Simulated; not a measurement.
# The complex V_Mg-V_H in MgH2 (P4_2/mnm) at charge −1, part 2 of 2

Wanted: the geometry of V_Mg-V_H at charge −1 in MgH2 (P4_2/mnm), and the states that it brings. We take a cell of 72 host atoms with 1 Mg and 1 H taken out.

Plane-wave PAW DFT, PBEsol; relaxation and single points of a defect supercell at fixed charge in a uniform background.

So far: The structure; Geometry, PBEsol.

### Step 2. Geometry, PBEsol (continued)

Level of this step: plane-wave PAW DFT, PBEsol; relaxation of all atoms of a defect supercell at fixed charge in a uniform background.

The steps of the relaxation:

```
step  energy less that of the first step (eV)  largest force component (eV/Å)
   1                                   0.0000                          0.9572
   2                                  -0.4031                          0.4413
   3                                  -0.6150                          0.1580
   4                                  -0.6283                          0.1702
   5                                  -0.6650                          0.1078
   6                                  -0.7016                          0.1286
   7                                  -0.7434                          0.1135
   8                                  -0.7838                          0.1776
   9                                  -0.9117                          0.6437
  10                                  -1.1355                          0.9946
  11                                  -1.3561                          0.8557
  12                                  -1.4136                          0.3631
  13                                  -1.4559                          0.1923
  14                                  -1.4541                          0.1051
  15                                  -1.4737                          0.0652
  16                                  -1.4766                          0.0219
  17                                  -1.4769                          0.0053
```

Relaxation step 14 was tried and not accepted.

The atoms that moved most (Å, from the sites as typed, ahead of the random displacement, the mean shift of all atoms taken out):

```
atom      dx      dy      dz  length
 H28  -0.383  -0.978   0.618   1.219
 H15   0.033   0.621  -0.322   0.701
Mg56   0.009   0.002  -0.127   0.127
 H34  -0.058   0.053   0.093   0.122
 H48   0.040   0.006  -0.108   0.116
 H21  -0.052   0.088   0.031   0.106
 H54   0.019  -0.072   0.068   0.101
 H23  -0.065   0.074   0.022   0.100
```

The largest force component ends at 0.0053 eV/Å, within the tolerance of 0.02 eV/Å. The energy fell by 1.48 eV, counted from the randomly displaced start.

The atoms nearest to the centre after the run:

```
atom  distance (Å)
 H48         2.252
 H54         2.268
 H28         2.272
 H34         2.279
 H15         2.483
Mg67         2.581
Mg61         2.596
Mg56         3.029
```

Among the atoms that came to bonding distance: H15–H28 0.86 Å (from 2.74).

### Step 3. Single point

The relaxed structure is kept and the sampling changed to a 2×2×2 shifted mesh. This run also reports how far each state near the gap is spread, and the spin density at the nuclei.

The sampling is now a 2×2×2 shifted mesh.

qm1_M2.point/input.yaml

```yaml
crystal:
  checkpoint: "../qm1_M2.relax_smeared.run"
  host: checkpoint
total_charge: -1
basis:
  ecutwfc: 420
  xc_grid: 2
hamiltonian:
  xc: pbesol
kpoints:
  mp_grid: { grid: [2, 2, 2], shift: [0.5, 0.5, 0.5] }
magnetization:
  spin_polarized: true
  initial_magnetization: 2
  spin_locking: { lock_magnetization: hard }
scf:
  occupations: { method: fermi_dirac, width: 0.01 }
  max_iter: 60
output:
  forces: true
  eigenvalues: true
  charged_corrections:
    epsilon: [4.16, 4.16, 4.21]
    static_epsilon: [11.89, 11.89, 8.5]
    defect_position: [0.576114, 0.576114, 0.666667]
  eigenstates: { localisation: true }
  populations: true
  efg: {}
  band_densities: [{ bands: [v1, v1] }, { bands: [c1, c1] }]
  write_density: true
  write_potential: true
  volumetric_format: npy
checkpoint:
  read: "../qm1_M2.relax_smeared.run"
  write: "../qm1_M2.point.run"
  compress: false
  write_wavefunctions: false
  write_every: 100000
```

Launch:

```console
$ dft run input.yaml --threads 4 --pin off --max-ram 7536MiB --backend cpu --events-out ev --progress --plain --runs-dir out
```

Numbers of over 12 decimals in the logs are rounded to 6 here.

Log:

```text
[...]
crystal.checkpoint: the structure is that of <dir>, a `relax` run, at its step 17: its result, under pbesol at a charge of -1 e; 70 atoms read, 0 with a starting moment; crystal.structure_sha256 for this input is
[...]
Crystal: 70 atoms, lattice volume = 723.489 Å³
Basis set: ecut = 420 eV, 14111 PW (Γ), exchange–correlation on 120×120×128 points (8 copies of the dense FFT grid, shifted against one another)
Bands: 210, of which v1, the nominal top of the filled ones, is band 139 counted from 1 (138 counted from 0)
Symmetry: 1 space group operations
[...]
k-points: 4 of 8 (time reversal used)
[...]
Starting moments: Σ|m| = 2 μB on 70 of 70 sites; this step starts from the density that it was given
[...]
iter 1 solved again at ethr=5.62e-7 eV; its pass at ethr=3.10e-3 eV (dr2=1.56e-3 eV) is discarded
[...]
SCF iter   6: F=-44716.984607 eV  HF=-44716.984607 eV  |F-HF|=1.07e-9  |Δ(HF+E_count)|=   1.53e-8  Δρ=2.50e-7 (↑2.18e-7 ↓2.50e-7)  dr2=1.45e-9  dr2_m=7.50e-11  M=2.000 μB ∫|m|=2.043 μB  ethr=7.91e-12  ⟨swp⟩=6.9  Hψ=6547  notcnv=0
SCF 1 converged in 6 iterations: F = -44716.984607 eV  dr2 = 1.45e-9
[...]
SCF converged after 6 iterations
Stability checked in part: among states of this total moment the steps that led to this state did not find it unstable. No probe was made; neither looks for a lower state of another moment (fixed_total_moment; see scf.lower_state_search)
Magnetization: 2.0000 μB (140.0000 up, 138.0000 down)
Absolute magnetization: 2.0430 μB (∫|ρ↑−ρ↓|, with the PAW one-centre terms)
[...]
Per-site moments (μB) at R_I (Å): [(0.0011521, 0.787304), (0.00170246, 0.793241), (0.00181071, 0.787304), [... 67 left out ...]
Free energy (F): -44716.984607 eV
[...]
Internal energy: -44716.984607 eV  (E = F + TS)
E sigma→0 (E₀):  -44716.984607 eV
Fermi energy:    4.688912 (↑ 4.984420, ↓ 3.293903) eV
[...]
--- Forces (eV/Å), atoms counted from 1 ---
  atom   1  Mg    -0.00872665    -0.00373283     0.00503735
  atom   2  Mg     0.00264694     0.00282182     0.00362858
  [... 12 atoms left out ...]
  atom  15  H     -0.02363178    -0.00539073     0.00390373
  [... 12 atoms left out ...]
  atom  28  H      0.00336927     0.02450300    -0.00879887
  [... 5 atoms left out ...]
  atom  34  H      0.00565578     0.00187300    -0.00257579
  [... 13 atoms left out ...]
  atom  48  H      0.00016334     0.00256051    -0.00595578
  [... 5 atoms left out ...]
  atom  54  H     -0.00316134     0.00264570    -0.00133779
  [... 1 atom left out ...]
  atom  56  Mg     0.00163558     0.00140790     0.00237813
  [... 2 atoms left out ...]
  atom  59  H     -0.00211815    -0.00011308     0.00474323
  [... 1 atom left out ...]
  atom  61  Mg     0.00405579     0.00364896     0.02337200
  atom  62  Mg     0.01840739    -0.00825327    -0.00147737
  [... 4 atoms left out ...]
  atom  67  Mg    -0.00498324    -0.00414698    -0.01410517
  [... 3 atoms left out ...]
  max |Σ_I F_I| component: 1.61e-5 eV/Å
--- PAW observables at the nuclei: V_zz in 10²¹ V/m², potentials from the cell's mean, atoms counted from 1 ---
  [... 28 lines on atoms farther from the defect left out ...]
  atom  15  H  V_zz =    +1.697279   η = 0.1628   by run symmetry: allowed
            electrostatic potential = -36.385170 V   contact ρ = 2.787864 e/Å³   contact ρ_s (e/Å³): all electrons +0.125737, valence +0.125975
  [... 24 lines on atoms farther from the defect left out ...]
  atom  28  H  V_zz =    +1.611204   η = 0.0636   by run symmetry: allowed
[...]
atom  34  H  V_zz =    +0.850121   η = 0.1747   by run symmetry: allowed
[...]
atom  48  H  V_zz =    +0.781939   η = 0.2247   by run symmetry: allowed
[...]
atom  54  H  V_zz =    +0.831216   η = 0.1811   by run symmetry: allowed
[...]
atom  56  Mg V_zz =    +0.806995   η = 0.2736   by run symmetry: allowed
[...]
atom  59  H  V_zz =    -0.559951   η = 0.4535   by run symmetry: allowed
[...]
atom  61  Mg V_zz =    +0.922054   η = 0.4938   by run symmetry: allowed
[...]
atom  62  Mg V_zz =    -1.466144   η = 0.9274   by run symmetry: allowed
[...]
atom  67  Mg V_zz =    +1.002689   η = 0.6571   by run symmetry: allowed
[...]
F Makov-Payne    = n/a  (the rows are of the electrons' constant alone; dft place-levels tells what screens the charge)
[...]
--- Band table (eV; the first three rows and the last of 8) ---
[...]
[... further k-points left out ...]
--- Löwdin populations: 70 sites ---
  site symbol       q [e]    m [muB]
     0     Mg      8.5673     0.0041
     1     Mg      8.5713     0.0066
  [... 12 atoms left out ...]
    14      H      1.1693     0.1497
  [... 12 atoms left out ...]
    27      H      1.1223     0.1737
  [... 5 atoms left out ...]
    33      H      1.6543     0.0009
  [... 13 atoms left out ...]
    47      H      1.6417     0.0075
  [... 5 atoms left out ...]
    53      H      1.6501     0.0007
  [... 1 atom left out ...]
    55     Mg      8.5849     0.0040
  [... 2 atoms left out ...]
    58      H      1.6836     0.0055
  [... 1 atom left out ...]
    60     Mg      8.7241     0.1998
    61     Mg      8.6462     0.0860
  [... 4 atoms left out ...]
    66     Mg      8.7171     0.1944
  [... 3 atoms left out ...]
  spilling = 0.009381 (of n_electrons = 278.000000)
--- Band densities, each state counted as filled ---
  window                                       electrons  max residual (eV)  cut levels
  bands: [v1, v1]                    1.000000 + 1.000000             3.8e-4           0
  bands: [c1, c1]                    1.000000 + 1.000000             3.0e-4           0
```

Elapsed: 98 s, on 4 threads of Arm Neoverse V1, shared host; peak memory 3.1 GiB.

Under PBEsol at a 2×2×2 shifted mesh the largest force component on this structure is 0.03 eV/Å.

States next to the filling edge at the first k-point, on the run's own zero (eigenstates.tsv). The participation number counts the atoms that a state is spread over, of 70; bands count from 0.

```
spin  band  energy (eV)  occupation  participation  largest share on  share
down   132        1.293        1.00           29.4               H63   0.09
down   133        1.341        1.00           27.6               H68   0.11
down   134        1.401        1.00           17.7               H22   0.15
down   135        1.613        1.00           18.4               H48   0.18
down   136        1.744        1.00           32.7               H48   0.11
down   137        1.838        1.00            7.1               H54   0.28
down   138        4.767        0.00           18.2               H28   0.15
down   139        5.487        0.00           44.2              Mg67   0.08
down   140        5.534        0.00           46.2              Mg61   0.07
down   141        6.129        0.00           48.8                H6   0.04
down   142        6.161        0.00           54.8               H16   0.03
  up   134        1.383        1.00           17.0               H22   0.15
  up   135        1.586        1.00           18.2               H48   0.18
  up   136        1.716        1.00           34.9               H48   0.10
  up   137        1.816        1.00            7.1               H54   0.27
  up   138        3.906        1.00           15.1               H28   0.18
  up   139        4.599        1.00           14.4              Mg61   0.16
  up   140        5.414        0.00           63.3              Mg13   0.03
  up   141        5.788        0.00           38.9               H15   0.06
  up   142        6.082        0.00           42.4                H4   0.04
  up   143        6.221        0.00           57.7               Mg8   0.03
  up   144        6.277        0.00           59.5               H66   0.03
```

Under PBEsol at the first k-point of a 2×2×2 shifted mesh, the highest filled state is spin up, spread over 14 of 70 atoms, and the lowest empty one, 0.17 eV above it, is spin down, spread over 18 of 70 atoms.

Löwdin populations of the atoms near the centre, and their excess over far atoms of the same element, which can also hold differences between inequivalent host sites (the log counts sites from 0):

```
atom  distance from the centre (Å)  electrons  excess
 H48                          2.25      1.642  -0.035
 H54                          2.27      1.650  -0.027
 H28                          2.27      1.122  -0.554
 H34                          2.28      1.654  -0.022
 H15                          2.48      1.169  -0.507
Mg67                          2.58      8.717   0.139
Mg61                          2.60      8.724   0.146
Mg56                          3.03      8.585   0.007
```

The atoms' spheres hold 0.31 of the 2 μB, none over 0.03 μB.

Isotropic hyperfine couplings from the contact spin densities (Fermi contact term with core polarisation, no dipolar part), the largest:

```
atom  isotope  distance from the centre (Å)  contact spin density (e/Å³)  A (MHz)
 H28       1H                          2.27                        0.139     46.2
 H15       1H                          2.48                        0.126     41.6
Mg61     25Mg                          2.60                         1.57    -31.9
Mg67     25Mg                          2.58                         1.57    -31.9
Mg25     25Mg                          3.65                        0.812    -16.5
 H68       1H                          3.44                       0.0444     14.7
Mg62     25Mg                          3.17                        0.721    -14.6
Mg14     25Mg                          5.38                        0.574    -11.7
 Mg7     25Mg                          4.43                        0.465     -9.4
Mg13     25Mg                          4.39                        0.429     -8.7
```

Spin density in the ab plane at fractional z = 0.667, through the centre, with atoms of Mg and H within 0.45 Å of it.

Values in e/Å³, 13 rows by 16 columns, each cell a mean:
```
 0.003  0.001  0.001  0.001  0.002  0.003  0.003  0.001  0.000  0.000  0.000  0.000  0.002  0.012  0.018  0.008
 0.006  0.001  0.000  0.001  0.003  0.008  0.004  0.001  0.003  0.006  0.008  0.004 -0.001  0.017  0.028  0.015
 0.003  0.001  0.001  0.001  0.001  0.001  0.001  0.003  0.010  0.023  0.039  0.039  0.015  0.000  0.005  0.005
 0.002  0.002  0.002  0.001  0.001  0.002  0.003  0.006  0.015  0.036  0.068  0.082  0.052  0.014  0.001  0.001
 0.002  0.004  0.006  0.002  0.002  0.005  0.006  0.007  0.013  0.029  0.054  0.067  0.050  0.020  0.004  0.000
 0.001  0.002  0.002  0.001  0.001  0.003  0.004  0.004  0.007  0.013  0.023  0.028  0.023  0.012  0.003  0.000
 0.000  0.001  0.002  0.002  0.002  0.001  0.000  0.000  0.001  0.003  0.006  0.008  0.006  0.004  0.001  0.000
 0.000  0.001  0.004  0.011  0.028  0.056  0.030  0.006  0.001  0.001  0.001  0.001  0.001  0.001  0.000  0.000
 0.000  0.001  0.005  0.019  0.044  0.059  0.036  0.011  0.003  0.001  0.000  0.000  0.000  0.000  0.000  0.000
 0.000  0.000  0.001  0.009  0.026  0.032  0.020  0.008  0.003  0.001  0.001  0.001  0.000  0.000  0.000  0.000
 0.002  0.005  0.006  0.000  0.005  0.009  0.007  0.003  0.001  0.001  0.003  0.001  0.000  0.000  0.000  0.001
 0.004  0.009  0.011  0.003  0.000  0.001  0.001  0.001  0.000  0.001  0.002  0.001  0.000  0.001  0.001  0.001
 0.003  0.004  0.004  0.002  0.001  0.001  0.001  0.000  0.000  0.000  0.001  0.001  0.002  0.004  0.005  0.002
```
Columns run along a (9.0 Å), rows up along b (9.0 Å). Atoms in or near the plane, at fractional coordinates: Mg at (0.00, 0.00), H at (0.35, 0.42), H at (0.16, 0.16), Mg at (0.00, 0.50), H at (0.35, 0.85), H at (0.15, 0.66), Mg at (0.50, 0.00), H at (0.85, 0.34), H at (0.66, 0.15), H at (0.85, 0.85).

Electrostatic potential energy in the ab plane at fractional z = 0.667, through the centre, with atoms of Mg and H within 0.45 Å of it. With pseudopotentials it is smooth inside the atoms' cores, unlike the true potential.

Ten even steps from '0' (-46 eV) to '9' (9 eV), each cell a mean:
```
0278999998720037999999850
5689999998864478999999875
8899999855888889999975788
9999999833899999999951699
9999999878999999999987899
9999999999999999999999999
9998899999999999999999999
9984389999999999999999999
8884389999999999999999998
6788899999999999999999886
0478999999999999999999851
0168999999999999999999730
0278999988999999999999840
4689999966999999999999875
8899999977999999999986788
9999999999999999999960499
9999999999999999999986899
9999999999999999999999999
9998889999999999999999999
9995289999999998469999999
8885389999988897249999998
6788899999876788789999886
1378999999741158999999851
0168999998710027999999730
```
Columns run along a (9.0 Å; values clipped at the 3rd and 97th percentile), rows up along b (9.0 Å). Atoms in or near the plane, at fractional coordinates: Mg at (0.00, 0.00), H at (0.35, 0.42), H at (0.16, 0.16), Mg at (0.00, 0.50), H at (0.35, 0.85), H at (0.15, 0.66), Mg at (0.50, 0.00), H at (0.85, 0.34), H at (0.66, 0.15), H at (0.85, 0.85).

Valence density in the ab plane at fractional z = 0.667, through the centre, with atoms of Mg and H within 0.45 Å of it. It is the smooth field of the valence electrons, not physical close to the nuclei.

Ten steps, logarithmic in the rise over the least value, from '_' (0 e/Å³) to '@' (23 e/Å³), each cell a mean:
```
%%++..______________..++%%%%==________________--##
--..__________........::==--..__________........::
______________..----....______________..::--::..__
____________..::----::________________..--==::..__
____________....::::..________________..::::::..__
________..____......__________________........____
____....::..______________________________________
____::----::..____________________________________
__..::----::______________________________________
......::::..____________________________________..
##==....______________________________________--**
@@**..____________..__________________________++@@
%%++..________........________________________==##
--..__________..::::..__________________........--
______________..::::..________________..::--::..__
________________....__________________..::==--..__
______________________________________..::::::..__
________....____________________________......____
____....::....________________........____________
____..----::..______________..::----..____________
____..----::..______________..::----..____________
::..........____________........::::..__________..
##==..________________--****::....____________::**
@@##::______________..**@@@@++________________==@@
```
Columns run along a (9.0 Å), rows up along b (9.0 Å). Atoms in or near the plane, at fractional coordinates: Mg at (0.00, 0.00), H at (0.35, 0.42), H at (0.16, 0.16), Mg at (0.00, 0.50), H at (0.35, 0.85), H at (0.15, 0.66), Mg at (0.50, 0.00), H at (0.85, 0.34), H at (0.66, 0.15), H at (0.85, 0.85).

From the caveats of place-levels on the PBEsol run of this state at a 2×2×2 shifted mesh, each cut to its opening words:

- charge −1 (2 μB): it parts from the run at its places by a charge that spreads by about 2.1 Å along one vector (1.6 Å or more is wide), by its potential at epsilon [4.16, 4.16, [...]
- charge −1 (2 μB): the far atoms show a dipole or second moment of the defect's charge, for which the correction takes or leaves out 0.055 eV: further moments aren't read, and [...]
- charge −1 (2 μB): its displacements don't fall off away from the defect: farther atoms stand 0.03 Å off the host's places

### Step 4. Outcome

```
charge                                                                 : −1
total moment                                                           : 2.00 μB, locked in the input
energy over the lowest state of this charge, uncorrected               : 2.08 eV
energy gained in the first finished relaxation of this state as set up : 1.48 eV, from the randomly displaced start
largest displacement from the ideal sites                              : 1.22 Å
atoms nearest to the centre                                            : H 2.25, H 2.27, H 2.27, H 2.28, H 2.48, Mg 2.58, Mg 2.60 Å
correction by place-levels, image charge and alignment (PBEsol)        : 0.50 eV
highest filled state at the first k-point                              : spin up, spread over 14 of 70 atoms
lowest empty state at the first k-point                                : 0.17 eV above it, spin down, spread over 18 of 70 atoms
largest contact hyperfine coupling                                     : 46 MHz (1H, H28)
```

At charge −1 the cell relaxes by 1.48 eV from its start (a figure that depends in part on that start) in its first finished relaxation; after the last one (PBEsol) atoms stand up to 1.22 Å from the ideal sites; at the first k-point the highest filled state is spread over 14 of 70 atoms and the lowest empty one lies 0.17 eV above it. place-levels (PBEsol) holds charge −1 at 0 μB (lowest) and 2 μB (2.07 eV over the lowest), and puts (0/−1) at 1.29 eV (no change of the lowest state) and (−1/−2) at 3.62 eV above the valence top, with a gap of 3.47 eV. Another run of this charge, with another spin or start, lies 2.08 eV lower under PBEsol at a 2×2×2 shifted mesh, so this is not the ground state. The energy fell by 1.477 eV from the randomly displaced start; against the sites as typed, H28 ends farthest off, by 1.22 Å, once the mean shift is taken out. Fixed occupations did not converge here, and a width of 0.01 eV did. Keep in mind: the images are only 9.0 Å apart; PBEsol makes the gap too small and tends to spread out bound carriers.

[Logs are printed without paths, hosts, clocks, repeated set-up lines and the standing remarks that a program may print on its own settings, such as how far it seeks lower states.]

[Hosts, paths, dates, database ids (printed as entryN), source tags and the programs' standing remarks are cut or masked in the printed files.]

[A defect's name tells the site on which it was built; relaxed atoms can leave that site.]

[For some hosts the program warned that the k-mesh of the response run may be too coarse for force constants and the static dielectric constant; such warnings are not shown here.]
